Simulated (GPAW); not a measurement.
The Ge K edge of atom 1 in Mg2Ge (Fm-3m), with 8 Mg at 2.76 Å (cubic, site symmetry m-3m), was computed in 2 ways: excited-electron core hole (neutral cell) and no core hole. Program and functional: GPAW, LDA, Gaussian full width 1.96 eV up to 4 eV, rising linearly to 3.5 eV at 25 eV; cells of 3 and 12 atoms (the run without a hole in the smaller).

Each run is counted from its own lowest empty level or Fermi level and scaled to a mean of 1 over its first 20 eV.

| E (eV) | run 1 | run 2 |
| --- | --- | --- |
| -2.0 | 0.00 | 0.00 |
| -1.4 | 0.02 | 0.00 |
| -0.8 | 0.07 | 0.01 |
| -0.2 | 0.21 | 0.03 |
| 0.4 | 0.42 | 0.12 |
| 1.0 | 0.64 | 0.28 |
| 1.6 | 0.82 | 0.48 |
| 2.2 | 0.98 | 0.65 |
| 2.8 | 1.09 | 0.78 |
| 3.4 | 1.15 | 0.89 |
| 4.0 | 1.25 | 1.02 |
| 4.6 | 1.36 | 1.13 |
| 5.2 | 1.39 | 1.16 |
| 5.8 | 1.36 | 1.18 |
| 6.4 | 1.27 | 1.31 |
| 7.0 | 1.06 | 1.44 |
| 7.6 | 0.78 | 1.38 |
| 8.2 | 0.61 | 1.09 |
| 8.8 | 0.63 | 0.81 |
| 9.4 | 0.78 | 0.72 |
| 10.0 | 0.92 | 0.79 |
| 10.6 | 1.00 | 0.90 |
| 11.2 | 1.01 | 0.94 |
| 11.8 | 0.98 | 0.95 |
| 12.4 | 0.94 | 0.98 |
| 13.0 | 0.93 | 1.03 |
| 13.6 | 0.95 | 1.06 |
| 14.2 | 0.99 | 1.04 |
| 14.8 | 1.04 | 1.02 |
| 15.4 | 1.09 | 1.05 |
| 16.0 | 1.11 | 1.14 |
| 16.6 | 1.11 | 1.22 |
| 17.2 | 1.10 | 1.26 |
| 17.8 | 1.10 | 1.26 |
| 18.4 | 1.10 | 1.27 |
| 19.0 | 1.06 | 1.31 |
| 19.6 | 0.98 | 1.35 |
| 20.2 | 0.86 | 1.34 |
| 20.8 | 0.73 | 1.25 |
| 21.4 | 0.61 | 1.09 |
| 22.0 | 0.53 | 0.91 |
| 22.6 | 0.49 | 0.75 |
| 23.2 | 0.48 | 0.64 |
| 23.8 | 0.48 | 0.60 |
| 24.4 | 0.49 | 0.58 |
| 25.0 | 0.49 | 0.57 |
| 25.6 | 0.49 | 0.56 |
| 26.2 | 0.50 | 0.55 |
| 26.8 | 0.52 | 0.54 |
| 27.4 | 0.54 | 0.56 |
| 28.0 | 0.56 | 0.59 |
| 28.6 | 0.58 | 0.63 |
| 29.2 | 0.60 | 0.67 |
| 29.8 | 0.61 | 0.68 |

The database entry behind the starting cell differs from later determinations by our own check (0.1 to 0.3 % short, probably kX units), so it need not match the best structure at ambient conditions.

Which run is which?

Run 1: excited-electron core hole (neutral cell) (area from −2 to 6 eV 6.3, main maxima 5.2 eV (1.39), 11.0 eV (1.01) and 16.2 eV (1.11)). Run 2: no core hole (area from −2 to 6 eV 4.5, main maxima 7.2 eV (1.45), 13.6 eV (1.06) and 19.8 eV (1.36)). With each curve scaled to its own mean, the area from −2 to 6 eV with the hole is 6.3 against 4.5, and the centre of weight from −1 to 20 eV moves by -0.9 eV: the hole pulls the absorber's empty states down.

What the underlying runs cost (GPAW, LDA, Mg2Ge, cutoff 430 eV), all on 4 MPI ranks of Intel Xeon Platinum 8488C (Sapphire Rapids), shared host:

| run | atoms | k-mesh | spectrum's k-mesh | empty bands | core hole | wall time |
| --- | --- | --- | --- | --- | --- | --- |
| SCF | 3 | 7×7×7 | – | – | – | 6.1 s |
| core-level spectrum | 3 | 9×9×9 | 7×7×7 | 42 | – | 11 s |
| core-level spectrum | 12 | 4×4×4 | 4×4×4 | 157 | XCH | 55 s |

[Hosts, paths, dates, database ids (printed as entryN), source tags and the programs' standing remarks are cut or masked in the printed files.]

[Lists of maxima count a maximum above −3 eV only where it reaches 4 % of the highest in the window and stands out from its surroundings by 2 % of it (1.5 % where it reaches 55 %); shoulders and weaker maxima are passed over, and of the rest the first, up to two pre-edge ones and the few strongest are named.]
